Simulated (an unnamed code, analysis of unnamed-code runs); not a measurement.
# monolayer As2Se3 with As_Se (site 1), part 2 of 3

Question: what does As_Se (site 1) cost in monolayer As2Se3, which spin state does it take, and where do its states lie against the vacuum level? Model: a cell of 30 host atoms with 1 Se taken out and 1 As put in, with vacuum above and below.

unnamed code; plane-wave PAW DFT, PBE; supercells relaxed in a periodic cell with vacuum, the primitive cell and the final single points with the Coulomb interaction cut along the normal.

So far. Step 4 (Band edges against the vacuum level): The band edges were searched for over the zone, on the density of this mesh. The valence top lies 5.50 eV and the conduction bottom 3.71 eV below the vacuum level: a gap of 1.79 eV.

## Step 5: Relaxing the neutral defect

Level of this step: plane-wave PAW DFT, PBE, fully periodic cell with vacuum; relaxation of a defect in a monolayer at fixed charge, a uniform background where charged (unnamed code).

Atoms start from random displacements, so no symmetry is imposed. The relaxation runs in a plain periodic cell, 17 Å high against 33 Å with the cut-off, with 14 Å between the perfect sheet and its image; that is cheaper, but a defect with a dipole feels the field of its images there. The electron count is odd, and the moment is held at 1 μB.

The input, q0_M1.relax/input.yaml:

```yaml
crystal:
  lattice:
    - [13.64701496, 0.05641814, 0.0]
    - [-0.04823144, 12.05862806, 0.0]
    - [0.0, 0.0, 17.0]
  atoms:
    - { symbol: As, position: [0.00093219, 0.00063321, 0.46089853] }
    - { symbol: As, position: [0.16759886, 0.50063321, 0.53910147] }
    - { symbol: As, position: [0.16758966, 0.7809531, 0.53903403] }
    - { symbol: As, position: [0.000923, 0.2809531, 0.46096597] }
    - { symbol: Se, position: [0.11715044, 0.859319, 0.41504763] }
    - { symbol: Se, position: [0.2838171, 0.359319, 0.58495237] }
    - { symbol: Se, position: [0.28380216, 0.92224866, 0.58486873] }
    - { symbol: Se, position: [0.11713549, 0.42224866, 0.41513127] }
    - { symbol: Se, position: [0.10492972, 0.14075277, 0.52445878] }
    - { symbol: Se, position: [0.27159638, 0.64075277, 0.47554122] }
    - { symbol: As, position: [0.33426553, 0.00063321, 0.46089853] }
    - { symbol: As, position: [0.50093219, 0.50063321, 0.53910147] }
    - { symbol: As, position: [0.500923, 0.7809531, 0.53903403] }
    - { symbol: As, position: [0.33425633, 0.2809531, 0.46096597] }
    - { symbol: Se, position: [0.45048377, 0.859319, 0.41504763] }
    - { symbol: Se, position: [0.61715044, 0.359319, 0.58495237] }
    - { symbol: Se, position: [0.61713549, 0.92224866, 0.58486873] }
    - { symbol: As, position: [0.45046882, 0.42224866, 0.41513127] }
    - { symbol: Se, position: [0.43826305, 0.14075277, 0.52445878] }
    - { symbol: Se, position: [0.60492972, 0.64075277, 0.47554122] }
    - { symbol: As, position: [0.66759886, 0.00063321, 0.46089853] }
    - { symbol: As, position: [0.83426553, 0.50063321, 0.53910147] }
    - { symbol: As, position: [0.83425633, 0.7809531, 0.53903403] }
    - { symbol: As, position: [0.66758966, 0.2809531, 0.46096597] }
    - { symbol: Se, position: [0.7838171, 0.859319, 0.41504763] }
    - { symbol: Se, position: [0.95048377, 0.359319, 0.58495237] }
    - { symbol: Se, position: [0.95046882, 0.92224866, 0.58486873] }
    - { symbol: Se, position: [0.78380216, 0.42224866, 0.41513127] }
    - { symbol: Se, position: [0.77159638, 0.14075277, 0.52445878] }
    - { symbol: Se, position: [0.93826305, 0.64075277, 0.47554122] }
basis:
  ecutwfc: 420
  xc_grid: 2
hamiltonian:
  xc: pbe
kpoints:
  mp_grid: { grid: [1, 1, 1] }
magnetization:
  spin_polarized: true
  initial_magnetization: 1
  spin_locking: { lock_magnetization: hard }
scf:
  occupations: { method: fixed }
  max_iter: 60
output:
  forces: true
relax:
  f_tol: 0.02
  max_steps: 80
  random_displacement: { amplitude: 0.08, seed: 8492 }
```

Launch:

```sh
> dft run input.yaml --threads 4 --pin off --max-ram 15073MiB --backend cpu --events-out ev --progress --plain --runs-dir out
```

Numbers of over 12 decimals in the logs are rounded to 6 here.

The log of the run:

```text
[...]
Crystal: 30 atoms, lattice volume = 2797.639 Å³
Basis set: ecut = 420 eV, 54729 PW (Γ), exchange–correlation on 192×162×240 points (8 copies of the dense FFT grid, shifted against one another)
Bands: 281, of which v1, the nominal top of the filled ones, is band 234 counted from 1 (233 counted from 0)
Symmetry: 1 space group operations
k-points: 1
[...]
Starting moments: Σ|m| = 1 μB on 30 of 30 sites
[...]
SCF iter   1: F=—  HF=-156107.059681 eV  |F-HF|=—  |Δ(HF+E_count)|=         —  Δρ=8.24e-3 (↑8.24e-3 ↓8.13e-3)  dr2=8.43e0  dr2_m=1.22e-1  M=1.000 μB ∫|m|=1.020 μB  β_m=0.30  ethr=1.81e-3  ⟨swp⟩=1.0  Hψ=2248  notcnv=0  defer=78
[...]
spin=Collinear: Resta preconditioning applied to the charge; magnetization (m = ρ↑ − ρ↓) channel mixes plain (no charge-response kernel on spin).
SCF iter   2: F=—  HF=-156105.684682 eV  |F-HF|=—  |Δ(HF+E_count)|=    1.37e0  Δρ=5.31e-3 (↑5.31e-3 ↓5.24e-3)  dr2=2.33e0  dr2_m=6.46e-2  M=1.000 μB ∫|m|=1.034 μB  β_m=0.43  ethr=1.80e-3  ⟨swp⟩=2.0  Hψ=598  notcnv=0  defer=88
[...]
SCF iter  12: F=-156105.424802 eV  HF=-156105.424802 eV  |F-HF|=6.02e-8  |Δ(HF+E_count)|=   5.17e-7  Δρ=1.28e-6 (↑9.27e-7 ↓1.28e-6)  dr2=1.51e-7  dr2_m=2.18e-8  M=1.000 μB ∫|m|=1.169 μB  ethr=9.40e-11  ⟨swp⟩=3.0  Hψ=1170  notcnv=0
SCF 1 converged in 12 iterations: F = -156105.424802 eV  dr2 = 1.51e-7
[...]
relax step   1: F+E_penalty+E_count = -156105.42480190 eV  Δ(F+E_penalty+E_count) = +0.000e0 eV  max|allowed force component| = 1.615e0 eV/Å  Δτ_max = 0.0000 Å  (12 SCF iters, dr2 threshold 1.00e-5 eV, accepted)
[...]
relax step   2: F+E_penalty+E_count = -156106.00927488 eV  Δ(F+E_penalty+E_count) = -5.845e-1 eV  max|allowed force component| = 5.802e-1 eV/Å  Δτ_max = 0.1933 Å  (9 SCF iters, dr2 threshold 1.00e-4 eV, accepted)
relax step   3: F+E_penalty+E_count = -156106.29082172 eV  Δ(F+E_penalty+E_count) = -2.815e-1 eV  max|allowed force component| = 1.465e-1 eV/Å  Δτ_max = 0.2000 Å  (10 SCF iters, dr2 threshold 2.10e-5 eV, accepted)
relax step   4: F+E_penalty+E_count = -156106.30798490 eV  Δ(F+E_penalty+E_count) = -1.716e-2 eV  max|allowed force component| = 1.178e-1 eV/Å  Δτ_max = 0.1143 Å  (10 SCF iters, dr2 threshold 1.37e-6 eV, accepted)
relax step   5: F+E_penalty+E_count = -156106.32595373 eV  Δ(F+E_penalty+E_count) = -1.797e-2 eV  max|allowed force component| = 2.743e-2 eV/Å  Δτ_max = 0.0714 Å  (9 SCF iters, dr2 threshold 8.85e-7 eV, accepted)
[...]
relax step   6: F+E_penalty+E_count = -156106.32723177 eV  Δ(F+E_penalty+E_count) = -1.278e-3 eV  max|allowed force component| = 1.590e-2 eV/Å  Δτ_max = 0.0229 Å  (10 SCF iters, accepted)
SCF converged after 10 iterations
Stability checked in part: among states of this total moment the steps that led to this state did not find it unstable. No probe was made; neither looks for a lower state of another moment (fixed_total_moment; see scf.lower_state_search)
Magnetization: 1.0000 μB (234.0000 up, 233.0000 down)
Absolute magnetization: 1.1572 μB (∫|ρ↑−ρ↓|, with the PAW one-centre terms)
[...]
Per-site moments (μB) at R_I (Å): [(0.000377354, 0.992767), (-0.000801167, 0.994654), (0.00932587, 0.994090), [... 27 left out ...]
Free energy (F): -156106.327232 eV
[...]
Internal energy: -156106.327232 eV  (E = F + TS)
E sigma→0 (E₀):  -156106.327232 eV
Fermi energy:    -2.025336 (↑ -2.025336, ↓ -2.060775) eV
[...]
--- Forces (eV/Å), atoms counted from 1 ---
  atom   1  As     0.00340479     0.00391483    -0.00585793
  atom   2  As    -0.00710847    -0.00385516     0.00350483
  atom   3  As     0.00495861    -0.00174901    -0.00368177
  atom   4  As    -0.00422838     0.00481931    -0.00209172
  atom   5  Se     0.00048801    -0.00079033    -0.00252583
  atom   6  Se     0.00647500    -0.00985078    -0.00592371
  atom   7  Se    -0.00277662    -0.00622695     0.00198111
  atom   8  Se    -0.00062886     0.00339764    -0.00033627
  atom   9  Se     0.00018589    -0.00699628     0.00466424
  atom  10  Se     0.00699960     0.00580277    -0.00611797
  atom  11  As     0.00482775    -0.00181667     0.00523638
  atom  12  As     0.00626519    -0.01198922    -0.01004937
  atom  13  As     0.00492105     0.00534503    -0.00014959
  atom  14  As    -0.00000375     0.00313594    -0.00571558
  atom  15  Se    -0.00190536     0.01228930    -0.00227857
  atom  16  Se     0.00208088     0.00432250    -0.00081642
  atom  17  Se    -0.00671078    -0.00813749     0.00020661
  atom  18  As    -0.00740536     0.00525030     0.01590082
  atom  19  Se    -0.00098287    -0.00615326    -0.00070915
  atom  20  Se     0.00617105     0.00476869     0.00448897
  atom  21  As    -0.00369423    -0.00321269     0.00535970
  atom  22  As    -0.00431231    -0.00094468    -0.00058473
  atom  23  As     0.00384175     0.00453584    -0.00396129
  atom  24  As    -0.00948510     0.00267305    -0.00042186
  atom  25  Se    -0.00761564     0.01046822    -0.00179716
  atom  26  Se    -0.00114137    -0.00612775    -0.00137199
  atom  27  Se    -0.00060771    -0.00455331     0.00955413
  atom  28  Se     0.00137384     0.00574679     0.00707358
  atom  29  Se     0.00467889    -0.00264155    -0.00317896
  atom  30  Se     0.00193456    -0.00142521    -0.00039458
  max |Σ_I F_I| component: 5.94e-6 eV/Å
--- Relaxed structure (6 steps of the walk, 6 accepted, 0 SCFs on fresh bases) ---
  F+E_penalty+E_count = -156106.32723177 eV   max|allowed force component| = 1.590e-2 eV/Å
  atoms:
    - { symbol: As, position: [0.003431, -0.000103, 0.457299] }
    - { symbol: As, position: [0.169903, 0.498466, 0.541466] }
    - { symbol: As, position: [0.168846, 0.781419, 0.539736] }
    - { symbol: As, position: [0.002697, 0.282184, 0.457295] }
    - { symbol: Se, position: [0.118129, 0.855497, 0.414525] }
    - { symbol: Se, position: [0.284115, 0.355564, 0.583773] }
    - { symbol: Se, position: [0.282232, 0.925212, 0.584242] }
    - { symbol: Se, position: [0.116561, 0.427278, 0.416029] }
    - { symbol: Se, position: [0.103291, 0.141396, 0.522538] }
    - { symbol: Se, position: [0.272313, 0.639287, 0.477496] }
    - { symbol: As, position: [0.336287, -0.001715, 0.459480] }
    - { symbol: As, position: [0.504379, 0.500844, 0.543294] }
    - { symbol: As, position: [0.504209, 0.782659, 0.543510] }
    - { symbol: As, position: [0.339625, 0.281233, 0.458817] }
    - { symbol: Se, position: [0.449420, 0.852285, 0.418030] }
    - { symbol: Se, position: [0.617691, 0.356628, 0.587544] }
    - { symbol: Se, position: [0.616415, 0.931048, 0.583405] }
    - { symbol: As, position: [0.464287, 0.419471, 0.415576] }
    - { symbol: Se, position: [0.440440, 0.139318, 0.521656] }
    - { symbol: Se, position: [0.606182, 0.642786, 0.479253] }
    - { symbol: As, position: [0.667938, 0.000262, 0.457212] }
    - { symbol: As, position: [0.835209, 0.501505, 0.540565] }
    - { symbol: As, position: [0.835558, 0.782649, 0.540033] }
    - { symbol: As, position: [0.666471, 0.285180, 0.460982] }
    - { symbol: Se, position: [0.782712, 0.855822, 0.415307] }
    - { symbol: Se, position: [0.947923, 0.354875, 0.581909] }
    - { symbol: Se, position: [0.950878, 0.926891, 0.582119] }
    - { symbol: Se, position: [0.778879, 0.430050, 0.416125] }
    - { symbol: Se, position: [0.770247, 0.141312, 0.520659] }
    - { symbol: Se, position: [0.936895, 0.641642, 0.475527] }
```

It took 3.1 min on 4 threads of Arm Neoverse V2, shared host; peak memory 4 GiB.

In the next tables energies count from the displaced start, and moves from the positions in the input.

Step by step:

| step | energy less that of the first step (eV) | largest force component (eV/Å) |
| --- | --- | --- |
| 1 | 0.0000 | 1.6154 |
| 2 | -0.5845 | 0.5802 |
| 3 | -0.8660 | 0.1465 |
| 4 | -0.8832 | 0.1178 |
| 5 | -0.9012 | 0.0274 |
| 6 | -0.9024 | 0.0159 |

The atoms that moved most (Å, from the sites as typed, ahead of the random displacement, the mean shift of all atoms taken out):

| atom | dx | dy | dz | length |
| --- | --- | --- | --- | --- |
| As18 | 0.177 | -0.036 | 0.010 | 0.180 |
| Se28 | -0.080 | 0.091 | 0.019 | 0.122 |
| Se17 | -0.022 | 0.103 | -0.022 | 0.108 |
| Se15 | -0.026 | -0.088 | 0.053 | 0.106 |
| Se26 | -0.047 | -0.057 | -0.049 | 0.089 |
| As13 | 0.033 | 0.018 | 0.079 | 0.087 |
| As12 | 0.035 | 0.000 | 0.074 | 0.082 |
| As14 | 0.061 | 0.001 | -0.034 | 0.070 |

Final coordinates:

```xyz
30
Lattice="13.6470 0.0564 0.0000 -0.0482 12.0586 0.0000 0.0000 0.0000 17.0000" Properties=species:S:1:pos:R:3
As    0.0468   -0.0010    7.7741
As    2.2946    6.0204    9.2049
As    2.2666    9.4324    9.1755
As    0.0232    3.4029    7.7740
Se    1.5708   10.3228    7.0469
Se    3.8602    4.3036    9.9241
Se    3.8070   11.1727    9.9321
Se    1.5701    5.1590    7.0725
Se    1.4028    1.7109    8.8831
Se    3.6854    7.7243    8.1174
As    4.5894   -0.0017    7.8112
As    6.8591    6.0679    9.2360
As    6.8432    9.4662    9.2397
As    4.6213    3.4104    7.7999
Se    6.0921   10.3027    7.1065
Se    8.4124    4.3353    9.9882
Se    8.3673   11.2619    9.9179
As    6.3159    5.0844    7.0648
Se    6.0040    1.7048    8.8682
Se    8.2416    7.7853    8.1473
As    9.1154    0.0408    7.7726
As   11.3739    6.0946    9.1896
As   11.3651    9.4848    9.1806
As    9.0816    3.4765    7.8367
Se   10.6404   10.3642    7.0602
Se   12.9192    4.3328    9.8925
Se   12.9319   11.2307    9.8960
Se   10.6086    5.2298    7.0741
Se   10.5048    1.7475    8.8512
Se   12.7549    7.7902    8.0840
```

The atoms nearest to the centre after the run:

| atom | distance (Å) |
| --- | --- |
| As18 | 0.192 |
| As14 | 2.394 |
| As12 | 2.487 |
| As24 | 3.468 |
| Se20 | 3.575 |
| Se10 | 3.726 |
| Se6 | 3.744 |
| Se16 | 3.798 |

With the common shift of the atoms taken out, the largest displacement is 0.18 Å, and the sheet with its defect is 0.05 Å thicker than the perfect one.

(Part 2 of 3 ends here.)

[Logs are printed without paths, hosts, clocks, repeated set-up lines and the standing remarks that a program may print on its own settings, such as how far it seeks lower states.]

[Hosts, paths, dates, database ids (printed as entryN), source tags and the programs' standing remarks are cut or masked in the printed files.]

[Maps of the electrostatic potential energy from the unnamed code leave out the sawtooth potential of an applied field or a dipole correction, so their vacuum need not be flat.]
